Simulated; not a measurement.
## H_O in SnO2 (P4_2/mnm), charge +1

How does the lattice of SnO2 (P4_2/mnm) respond to H_O at charge +1, and which states lie at the filling edge? The model is a cell of 72 host atoms with 1 O taken out and 1 H put in.

Calculated with an electronic-structure code; plane-wave PAW DFT, r2SCAN; relaxation and single points of a defect supercell at fixed charge in a uniform background.

### Step 1. Starting point

The cell holds 72 atoms: 24 Sn, 47 O and 1 H. Its edges and angles: a = 9.516 Å, b = 9.516 Å, c = 9.602 Å, α = 90.0°, β = 90.0°, γ = 90.0°. It derives from SnO2 (space group P4_2/mnm). Nearest the centre at fractional (0.403, 0.597, 0.500): H28 at 0.00 Å, Sn25 at 2.06 Å, Sn62 at 2.07 Å, Sn68 at 2.07 Å, O45 at 2.61 Å, O65 at 2.92 Å, O71 at 2.92 Å, O30 at 2.92 Å. The cell carries charge +1.

The host's dielectric constants go in as inputs: (4.60, 4.60, 4.91) for the electrons alone, (13.48, 13.48, 10.42) with the ions, from a response run on this crystal (DFPT, PBEsol) at that run's own cell.

The cell's shortest repeat is 9.5 Å.

### Step 2. Relaxation, r2SCAN

Each atom starts 0.05 Å or so off its site in a random direction: a symmetric start keeps its symmetry, and would miss off-centre moves and Jahn–Teller distortions. Forces are taken at one point at (¼, ¼, ¼). The cell holds 1 electron fewer than the neutral one, with a uniform background that keeps it neutral on the whole.

Input file qp1.relax/input.yaml:

```yaml
crystal:
  lattice:
    - [9.51550307, 0.0, 0.0]
    - [0.0, 9.51550307, 0.0]
    - [0.0, 0.0, 9.60204439]
  atoms:
    - { symbol: Sn, position: [0.25, 0.25, 0.16666667] }
    - { symbol: Sn, position: [0.0, 0.0, 0.0] }
    - { symbol: O, position: [0.09702862, 0.40297138, 0.16666667] }
    - { symbol: O, position: [0.40297138, 0.09702862, 0.16666667] }
    - { symbol: O, position: [0.15297138, 0.15297138, 0.0] }
    - { symbol: O, position: [0.34702862, 0.34702862, 0.0] }
    - { symbol: Sn, position: [0.25, 0.25, 0.5] }
    - { symbol: Sn, position: [0.0, 0.0, 0.33333333] }
    - { symbol: O, position: [0.09702862, 0.40297138, 0.5] }
    - { symbol: O, position: [0.40297138, 0.09702862, 0.5] }
    - { symbol: O, position: [0.15297138, 0.15297138, 0.33333333] }
    - { symbol: O, position: [0.34702862, 0.34702862, 0.33333333] }
    - { symbol: Sn, position: [0.25, 0.25, 0.83333333] }
    - { symbol: Sn, position: [0.0, 0.0, 0.66666667] }
    - { symbol: O, position: [0.09702862, 0.40297138, 0.83333333] }
    - { symbol: O, position: [0.40297138, 0.09702862, 0.83333333] }
    - { symbol: O, position: [0.15297138, 0.15297138, 0.66666667] }
    - { symbol: O, position: [0.34702862, 0.34702862, 0.66666667] }
    - { symbol: Sn, position: [0.25, 0.75, 0.16666667] }
    - { symbol: Sn, position: [0.0, 0.5, 0.0] }
    - { symbol: O, position: [0.09702862, 0.90297138, 0.16666667] }
    - { symbol: O, position: [0.40297138, 0.59702862, 0.16666667] }
    - { symbol: O, position: [0.15297138, 0.65297138, 0.0] }
    - { symbol: O, position: [0.34702862, 0.84702862, 0.0] }
    - { symbol: Sn, position: [0.25, 0.75, 0.5] }
    - { symbol: Sn, position: [0.0, 0.5, 0.33333333] }
    - { symbol: O, position: [0.09702862, 0.90297138, 0.5] }
    - { symbol: H, position: [0.40297138, 0.59702862, 0.5] }
    - { symbol: O, position: [0.15297138, 0.65297138, 0.33333333] }
    - { symbol: O, position: [0.34702862, 0.84702862, 0.33333333] }
    - { symbol: Sn, position: [0.25, 0.75, 0.83333333] }
    - { symbol: Sn, position: [0.0, 0.5, 0.66666667] }
    - { symbol: O, position: [0.09702862, 0.90297138, 0.83333333] }
    - { symbol: O, position: [0.40297138, 0.59702862, 0.83333333] }
    - { symbol: O, position: [0.15297138, 0.65297138, 0.66666667] }
    - { symbol: O, position: [0.34702862, 0.84702862, 0.66666667] }
    - { symbol: Sn, position: [0.75, 0.25, 0.16666667] }
    - { symbol: Sn, position: [0.5, 0.0, 0.0] }
    - { symbol: O, position: [0.59702862, 0.40297138, 0.16666667] }
    - { symbol: O, position: [0.90297138, 0.09702862, 0.16666667] }
    - { symbol: O, position: [0.65297138, 0.15297138, 0.0] }
    - { symbol: O, position: [0.84702862, 0.34702862, 0.0] }
    - { symbol: Sn, position: [0.75, 0.25, 0.5] }
    - { symbol: Sn, position: [0.5, 0.0, 0.33333333] }
    - { symbol: O, position: [0.59702862, 0.40297138, 0.5] }
    - { symbol: O, position: [0.90297138, 0.09702862, 0.5] }
    - { symbol: O, position: [0.65297138, 0.15297138, 0.33333333] }
    - { symbol: O, position: [0.84702862, 0.34702862, 0.33333333] }
    - { symbol: Sn, position: [0.75, 0.25, 0.83333333] }
    - { symbol: Sn, position: [0.5, 0.0, 0.66666667] }
    - { symbol: O, position: [0.59702862, 0.40297138, 0.83333333] }
    - { symbol: O, position: [0.90297138, 0.09702862, 0.83333333] }
    - { symbol: O, position: [0.65297138, 0.15297138, 0.66666667] }
    - { symbol: O, position: [0.84702862, 0.34702862, 0.66666667] }
    - { symbol: Sn, position: [0.75, 0.75, 0.16666667] }
    - { symbol: Sn, position: [0.5, 0.5, 0.0] }
    - { symbol: O, position: [0.59702862, 0.90297138, 0.16666667] }
    - { symbol: O, position: [0.90297138, 0.59702862, 0.16666667] }
    - { symbol: O, position: [0.65297138, 0.65297138, 0.0] }
    - { symbol: O, position: [0.84702862, 0.84702862, 0.0] }
    - { symbol: Sn, position: [0.75, 0.75, 0.5] }
    - { symbol: Sn, position: [0.5, 0.5, 0.33333333] }
    - { symbol: O, position: [0.59702862, 0.90297138, 0.5] }
    - { symbol: O, position: [0.90297138, 0.59702862, 0.5] }
    - { symbol: O, position: [0.65297138, 0.65297138, 0.33333333] }
    - { symbol: O, position: [0.84702862, 0.84702862, 0.33333333] }
    - { symbol: Sn, position: [0.75, 0.75, 0.83333333] }
    - { symbol: Sn, position: [0.5, 0.5, 0.66666667] }
    - { symbol: O, position: [0.59702862, 0.90297138, 0.83333333] }
    - { symbol: O, position: [0.90297138, 0.59702862, 0.83333333] }
    - { symbol: O, position: [0.65297138, 0.65297138, 0.66666667] }
    - { symbol: O, position: [0.84702862, 0.84702862, 0.66666667] }
  host:
    repeats: [2, 2, 3]
    atoms:
      - { symbol: Sn, position: [0.5, 0.5, 0.5] }
      - { symbol: Sn, position: [0.0, 0.0, 0.0] }
      - { symbol: O, position: [0.19405723, 0.80594277, 0.5] }
      - { symbol: O, position: [0.80594277, 0.19405723, 0.5] }
      - { symbol: O, position: [0.30594277, 0.30594277, 0.0] }
      - { symbol: O, position: [0.69405723, 0.69405723, 0.0] }
total_charge: 1
basis:
  ecutwfc: 500
  xc_grid: 2
hamiltonian:
  xc: r2scan
  pseudopotentials: { kind: paw, paw: { folder: soft_1 } }
kpoints:
  mp_grid: { grid: [1, 1, 1], shift: [0.25, 0.25, 0.25] }
scf:
  occupations: { method: fixed }
  max_iter: 100
output:
  forces: true
  charged_corrections:
    epsilon: [4.6, 4.6, 4.91]
    static_epsilon: [13.48, 13.48, 10.42]
    defect_position: [0.402971, 0.597029, 0.5]
relax:
  f_tol: 0.02
  max_steps: 80
  random_displacement: { amplitude: 0.05, seed: 3233 }
checkpoint:
  write: "../qp1.relax.run"
  compress: false
  write_wavefunctions: true
  write_every: 100000
```

The run is started by

```console
dft run input.yaml --threads 4 --pin off --max-ram 15073MiB --backend cpu --events-out ev --progress --plain --runs-dir out
```

Numbers of over 12 decimals in the logs are rounded to 6 here.

Log:

```text
[... repeated set-up lines and file paths are left out, and long positions are rounded to six places ...]
Engine: dft, aarch64-unknown-linux-gnu
Pseudopotentials: kind: paw
Pseudopotential: Sn, paw, valence charge 14, recommended cutoff 500 eV (meta_gga), soft_1/Sn.paw
Pseudopotential: O, paw, valence charge 6, recommended cutoff 500 eV (meta_gga), soft_1/O.paw
Pseudopotential: H, paw, valence charge 1, recommended cutoff 500 eV (meta_gga), soft_1/H.paw
Functional definition: r2SCAN
  parameter k0 = 0.174
  parameter k1 = 0.065
  parameter a1 = 4.9479
  exchange = r2scan_x(k0 = k0, k1 = k1, a1 = a1)
  correlation = r2scan_c
Crystal: 72 atoms, lattice volume = 869.415 Å³
Basis set: ecut = 500 eV, 22119 PW (Γ), exchange–correlation on 144×144×144 points (8 copies of the dense FFT grid, shifted against one another)
Bands: 381, of which v1, the nominal top of the filled ones, is band 309 counted from 1 (308 counted from 0)
Symmetry: 1 space group operations
k-points: 1
Non-local potential: Sn, projectors of the file, l = 0: 2, l = 1: 2, l = 2: 2, l = 3: 1
Non-local potential: O, projectors of the file, l = 0: 2, l = 1: 2, l = 2: 1
Non-local potential: H, projectors of the file, l = 0: 2, l = 1: 1
PAW form: soft (Blöchl's): semilocal exchange-correlation on the pseudo side does not see the compensation charge
PAW frozen core: Sn, regenerated for the run's functional (the file was generated under x = pbe(κ = 0.804, μ = 0.219515), c = pbe(β = 0.066725))
PAW frozen core: O, regenerated for the run's functional (the file was generated under x = pbe(κ = 0.804, μ = 0.219515), c = pbe(β = 0.066725))
PAW one-centre angular grid: Sn, 590 points (default); XC on 160 Gauss nodes
PAW one-centre angular grid: O, 302 points (default); XC on 160 Gauss nodes
PAW one-centre angular grid: H, 302 points (default); XC on 160 Gauss nodes
Initial density: superposition of atomic densities (chi_scale 0.1, normalization cell, long waves kept (reshape's long-wave potential 0.30 eV rms))
Initial wavefunctions: pseudopotential atomic-orbital guess
Functional: x = r2scan, c = r2scan; τ floored in thin density (d = 2e-4 eV/Å³)
SCF iter   1: F=—  HF=-171689.969448 eV  |F-HF|=—  |Δ(HF+E_count)|=         —  Δρ=8.48e-2  dr2=4.95e1  dr2_τ=5.97e0  ethr=3.10e-3  ⟨swp⟩=4.0  Hψ=1210  notcnv=0  defer=69
preconditioner: auto → Resta (q_TF=auto, 2.577 Å⁻¹)  ε∞=3.2  [insulator: Δε(μ)=3.051 eV  Ē_g=21.066 eV  n_scr=250 (ndim 8)  ℏωp=31.3 eV  f_vac=0.000  ε∞_Penn≈3.2]
SCF iter   2: F=—  HF=-171684.400767 eV  |F-HF|=—  |Δ(HF+E_count)|=    5.57e0  Δρ=4.14e-2  dr2=8.24e0  dr2_τ=7.84e-1  ethr=3.10e-3  ⟨swp⟩=2.0  Hψ=607  notcnv=0  defer=65
SCF iter   3: F=—  HF=-171685.791369 eV  |F-HF|=—  |Δ(HF+E_count)|=    1.39e0  Δρ=1.34e-2  dr2=1.29e0  dr2_τ=9.82e-2  ethr=1.33e-3  ⟨swp⟩=3.0  Hψ=628  notcnv=0  defer=69
SCF iter   4: F=—  HF=-171685.866833 eV  |F-HF|=—  |Δ(HF+E_count)|=   7.55e-2  Δρ=2.78e-3  dr2=3.44e-2  dr2_τ=5.39e-3  ethr=2.09e-4  ⟨swp⟩=2.0  Hψ=503  notcnv=0  defer=70
SCF iter   5: F=—  HF=-171685.884509 eV  |F-HF|=—  |Δ(HF+E_count)|=   1.77e-2  Δρ=8.27e-4  dr2=3.82e-3  dr2_τ=4.83e-4  ethr=5.57e-6  ⟨swp⟩=2.0  Hψ=460  notcnv=0  defer=70
SCF iter   6: F=—  HF=-171685.886662 eV  |F-HF|=—  |Δ(HF+E_count)|=   2.15e-3  Δρ=4.72e-4  dr2=1.45e-3  dr2_τ=1.77e-4  ethr=6.18e-7  ⟨swp⟩=2.0  Hψ=570  notcnv=0  defer=70
SCF iter   7: F=—  HF=-171685.886518 eV  |F-HF|=—  |Δ(HF+E_count)|=   1.45e-4  Δρ=6.83e-5  dr2=2.88e-5  dr2_τ=3.38e-6  ethr=2.34e-7  ⟨swp⟩=2.0  Hψ=494  notcnv=0  defer=70
SCF iter   8: F=—  HF=-171685.886525 eV  |F-HF|=—  |Δ(HF+E_count)|=   7.00e-6  Δρ=3.93e-5  dr2=1.06e-5  dr2_τ=1.28e-6  ethr=1.62e-9  ⟨swp⟩=5.0  Hψ=1207  notcnv=0
SCF iter   9: F=-171685.886523 eV  HF=-171685.886523 eV  |F-HF|=3.34e-8  |Δ(HF+E_count)|=   1.60e-6  Δρ=8.93e-6  dr2=5.99e-7  dr2_τ=3.87e-8  ethr=1.62e-9  ⟨swp⟩=4.0  Hψ=1023  notcnv=0
SCF 1 converged in 9 iterations: F = -171685.886523 eV  dr2 = 5.99e-7
  greatest PAW one-centre occupation: 0.996 electrons in one spin orbital (limit 2), on the Sn atom at site 7 (counted from 0), in its partial waves of l = 2
relax step   1: F+E_penalty+E_count = -171685.88652303 eV  Δ(F+E_penalty+E_count) = +0.000e0 eV  max|allowed force component| = 2.059e0 eV/Å  Δτ_max = 0.0000 Å  (9 SCF iters, dr2 threshold 1.00e-5 eV, accepted)
[... the SCF cycles and remarks between the steps are left out from here to the last step ...]
relax step   2: F+E_penalty+E_count = -171687.29156904 eV  Δ(F+E_penalty+E_count) = -1.405e0 eV  max|allowed force component| = 9.291e-1 eV/Å  Δτ_max = 0.1245 Å  (7 SCF iters, dr2 threshold 1.00e-4 eV, accepted)
relax step   3: F+E_penalty+E_count = -171687.56373590 eV  Δ(F+E_penalty+E_count) = -2.722e-1 eV  max|allowed force component| = 3.521e-1 eV/Å  Δτ_max = 0.1936 Å  (6 SCF iters, dr2 threshold 5.40e-5 eV, accepted)
relax step   4: F+E_penalty+E_count = -171687.64205926 eV  Δ(F+E_penalty+E_count) = -7.832e-2 eV  max|allowed force component| = 1.712e-1 eV/Å  Δτ_max = 0.1270 Å  (6 SCF iters, dr2 threshold 1.78e-5 eV, accepted)
relax step   5: F+E_penalty+E_count = -171687.65149407 eV  Δ(F+E_penalty+E_count) = -9.435e-3 eV  max|allowed force component| = 2.514e-2 eV/Å  Δτ_max = 0.0234 Å  (5 SCF iters, dr2 threshold 4.21e-6 eV, accepted)
SCF iter   1: F=—  HF=-171687.650733 eV  |F-HF|=—  |Δ(HF+E_count)|=         —  Δρ=3.65e-4  dr2=1.01e-3  dr2_τ=2.60e-3  ethr=1.04e-6  ⟨swp⟩=5.0  Hψ=816  notcnv=0  defer=70
SCF iter   2: F=—  HF=-171687.650768 eV  |F-HF|=—  |Δ(HF+E_count)|=   3.55e-5  Δρ=1.74e-4  dr2=2.05e-4  dr2_τ=5.71e-6  ethr=1.64e-7  ⟨swp⟩=2.0  Hψ=723  notcnv=0  defer=69
SCF iter   3: F=—  HF=-171687.650728 eV  |F-HF|=—  |Δ(HF+E_count)|=   4.00e-5  Δρ=5.05e-5  dr2=1.83e-5  dr2_τ=1.65e-6  ethr=3.31e-8  ⟨swp⟩=2.0  Hψ=618  notcnv=0  defer=65
SCF iter   4: F=—  HF=-171687.651827 eV  |F-HF|=—  |Δ(HF+E_count)|=   1.10e-3  Δρ=2.80e-5  dr2=5.26e-6  dr2_τ=6.91e-7  ethr=2.96e-9  ⟨swp⟩=2.0  Hψ=625  notcnv=0  defer=65
SCF iter   5: F=—  HF=-171687.651826 eV  |F-HF|=—  |Δ(HF+E_count)|=   7.62e-7  Δρ=5.68e-6  dr2=1.92e-7  dr2_τ=2.42e-8  ethr=8.51e-10  ⟨swp⟩=2.0  Hψ=625  notcnv=0  defer=65
SCF iter   6: F=-171687.651826 eV  HF=-171687.651826 eV  |F-HF|=5.82e-9  |Δ(HF+E_count)|=   1.03e-7  Δρ=2.15e-6  dr2=2.92e-8  dr2_τ=3.11e-9  ethr=1.62e-11  ⟨swp⟩=4.0  Hψ=1255  notcnv=0
SCF 6 converged in 6 iterations: F = -171687.651826 eV  dr2 = 2.92e-8
relax step   6: F+E_penalty+E_count = -171687.65182610 eV  Δ(F+E_penalty+E_count) = -3.320e-4 eV  max|allowed force component| = 8.592e-3 eV/Å  Δτ_max = 0.0106 Å  (6 SCF iters, accepted)
NSCF: frozen V_eff on 1 k-points
the band table was solved once a step of the walk had ended and its energy, with any forces and stress, was formed, with the checks that follow a solve (1658 applications of the Hamiltonian). They found nothing against the state; [...]
iter 1 solved again at ethr=4.75e-12 eV; its pass at ethr=3.10e-3 eV (dr2=2.93e-8 eV) is discarded
SCF iter   1: F=—  HF=-171687.651826 eV  |F-HF|=—  |Δ(HF+E_count)|=         —  Δρ=2.15e-6  dr2=2.92e-8  dr2_τ=3.11e-9  ethr=4.75e-12  ⟨swp⟩=1.0  Hψ=1060  notcnv=0
SCF iter   2: F=-171687.651826 eV  HF=-171687.651826 eV  |F-HF|=5.56e-9  |Δ(HF+E_count)|=   9.72e-9  Δρ=1.05e-6  dr2=7.25e-9  dr2_τ=6.41e-10  ethr=4.73e-12  ⟨swp⟩=4.0  Hψ=851  notcnv=0
SCF 7 converged in 2 iterations: F = -171687.651826 eV  dr2 = 7.25e-9
NSCF: frozen V_eff on 1 k-points
the band table was solved once a step of the walk had ended and its energy, with any forces and stress, was formed, with the checks that follow a solve (1220 applications of the Hamiltonian). They found nothing against the state; [...]
SCF converged after 2 iterations
Free energy (F): -171687.651826 eV
Harris-Foulkes:  -171687.651826 eV  (|F-HF|=5.56e-9)
Internal energy: -171687.651826 eV  (E = F + TS)
E sigma→0 (E₀):  -171687.651826 eV
Fermi energy:    8.680834 eV
--- Per-component energies (eV) ---
  E_band       = -1985.991756
  E_kinetic    = 12080.649670
  E_local      = -38380.235832  (includes V_loc(G=0)·N_el)
  E_nonlocal   = 5920.010936
  E_hartree    = 17537.416961
  E_xc         = -6081.339805
  E_vxc        = -6804.544625  (∫ρ·V_xc dr)
  E_paw        = -113355.838246  (= ΣΔE_a)
  E_vpaw       = -10303.103519  (= ΣTr[D̂ρ^β])
  E_aug_tail   = 0.014501  (compensation charges beyond the density's cutoff)
  E_vtau       = 426.382646  (kinetic-family band-sum trace: ∫τ·v_τ [+ j·A + Jᵃ·Aᵃ] dr)
  E_ewald      = -49424.476487
  E_core_change = 16.146476  (= ΣΔE_core)
  E_smearing   = -0.000000  (= −TS)
  E_closure    = 0.000000  (closes the sum)
  E_deformation_potential = 17.580425  (in the stress; not in F)
  Σ components = -171687.651826   (vs F -171687.651826, Δ=0.00e0)
--- Forces (eV/Å), atoms counted from 1 ---
  atom   1  Sn    -0.00153806    -0.00080122    -0.00078396
  atom   2  Sn    -0.00086843    -0.00017846    -0.00046424
  [... 22 atoms left out ...]
  atom  25  Sn     0.00856502    -0.00757967     0.00123672
  [... 2 atoms left out ...]
  atom  28  H     -0.00177692     0.00238412     0.00050595
  atom  29  O      0.00036004    -0.00095411    -0.00008285
  [... 5 atoms left out ...]
  atom  35  O     -0.00145573     0.00077765     0.00030303
  atom  36  O      0.00062027    -0.00003127    -0.00136284
  [... 8 atoms left out ...]
  atom  45  O     -0.00738137     0.00566118     0.00036703
  [... 16 atoms left out ...]
  atom  62  Sn     0.00317378     0.00030508    -0.00572978
  [... 2 atoms left out ...]
  atom  65  O     -0.00120708    -0.00061438     0.00215190
  [... 2 atoms left out ...]
  atom  68  Sn     0.00135569    -0.00056271     0.00517425
  [... 2 atoms left out ...]
  atom  71  O     -0.00203543    -0.00118539    -0.00235737
  [... 1 atom left out ...]
  max |Σ_I F_I| component: 8.83e-4 eV/Å
--- Charged-cell corrections in eV (Makov–Payne, q = +1.000 e, ε = [13.480, 13.480, 10.420]) ---
  F (periodic)     = -171687.651826  (uncorrected; the corrections below are reported, never added to it)
  E_corr1          = +0.171879  (monopole, q²α_M/2ε̄L, of the cell on which ε is isotropic)
  F Makov-Payne    = -171687.479947  (F + E_corr1; no measured alignment; for a localised charge, not one spread in a band: unchecked)
  no potential alignment in this run, which stands beside a crystal: run the host's input off dft write-host-input, and read the two finished runs by dft place-levels (neither reads a slab, a wire or a sheet, whose cell leaves a vacuum)
--- Band table (eV) ---
  k-point 0: bands = ["-12.8867", "-12.8001", "-12.7681", "-12.7248", [... 373 left out ...] "20.6681", "20.8120", "20.8382", "20.9085"]
--- Relaxed structure (6 steps of the walk, 6 accepted, 0 SCFs on fresh bases) ---
  F+E_penalty+E_count = -171687.65182610 eV   max|allowed force component| = 8.592e-3 eV/Å
  atoms:
    - { symbol: Sn, position: [0.249229, 0.250331, 0.166061] }
    - { symbol: Sn, position: [0.001639, -0.002061, -0.000446] }
    [... 22 atoms left out ...]
    - { symbol: Sn, position: [0.242685, 0.756891, 0.499536] }
    [... 2 atoms left out ...]
    - { symbol: H, position: [0.404227, 0.595287, 0.499476] }
    - { symbol: O, position: [0.157149, 0.649735, 0.335593] }
    [... 5 atoms left out ...]
    - { symbol: O, position: [0.157425, 0.649459, 0.663416] }
    - { symbol: O, position: [0.349872, 0.842376, 0.663502] }
    [... 8 atoms left out ...]
    - { symbol: O, position: [0.593948, 0.405687, 0.499557] }
    [... 16 atoms left out ...]
    - { symbol: Sn, position: [0.503765, 0.495696, 0.328507] }
    [... 2 atoms left out ...]
    - { symbol: O, position: [0.648780, 0.653720, 0.334902] }
    [... 2 atoms left out ...]
    - { symbol: Sn, position: [0.503888, 0.495765, 0.670626] }
    [... 2 atoms left out ...]
    - { symbol: O, position: [0.648939, 0.653739, 0.664271] }
    [... 1 atom left out ...]
```

Elapsed: 2.5 min, on 4 threads of Arm Neoverse V2, shared host; peak memory 2.7 GiB.

The steps of the relaxation:

```tsv
step	energy less that of the first step (eV)	largest force component (eV/Å)
1	0.0000	2.0591
2	-1.4050	0.9291
3	-1.6772	0.3521
4	-1.7555	0.1712
5	-1.7650	0.0251
6	-1.7653	0.0086
```

The atoms that moved most (Å, from the sites as typed, ahead of the random displacement, the mean shift of all atoms taken out):

```tsv
atom	dx	dy	dz	length
Sn25	-0.067	0.067	0.000	0.095
Sn68	0.040	-0.039	0.042	0.070
Sn62	0.038	-0.040	-0.042	0.069
O35	0.045	-0.032	-0.027	0.061
O30	0.032	-0.045	0.027	0.061
O36	0.030	-0.043	-0.026	0.058
O29	0.042	-0.029	0.026	0.058
O65	-0.037	0.009	0.019	0.043
```

The largest force component ends at 0.0086 eV/Å, within the tolerance of 0.02 eV/Å. The energy fell by 1.77 eV, counted from the randomly displaced start.

Neighbours of H28 at the end:

```tsv
atom	distance (Å)
Sn62	2.119
Sn68	2.121
Sn25	2.174
O45	2.552
O65	2.867
O18	2.868
O12	2.869
O71	2.870
O35	2.874
O30	2.874
O29	2.876
O36	2.877
```

[end of part 1 of 2]

[Logs are printed without paths, hosts, clocks, repeated set-up lines and the standing remarks that a program may print on its own settings, such as how far it seeks lower states.]

[Hosts, paths, dates, database ids (printed as entryN), source tags and the programs' standing remarks are cut or masked in the printed files.]

[A defect's name tells the site on which it was built; relaxed atoms can leave that site.]

[For some hosts the program warned that the k-mesh of the response run may be too coarse for force constants and the static dielectric constant; such warnings are not shown here.]
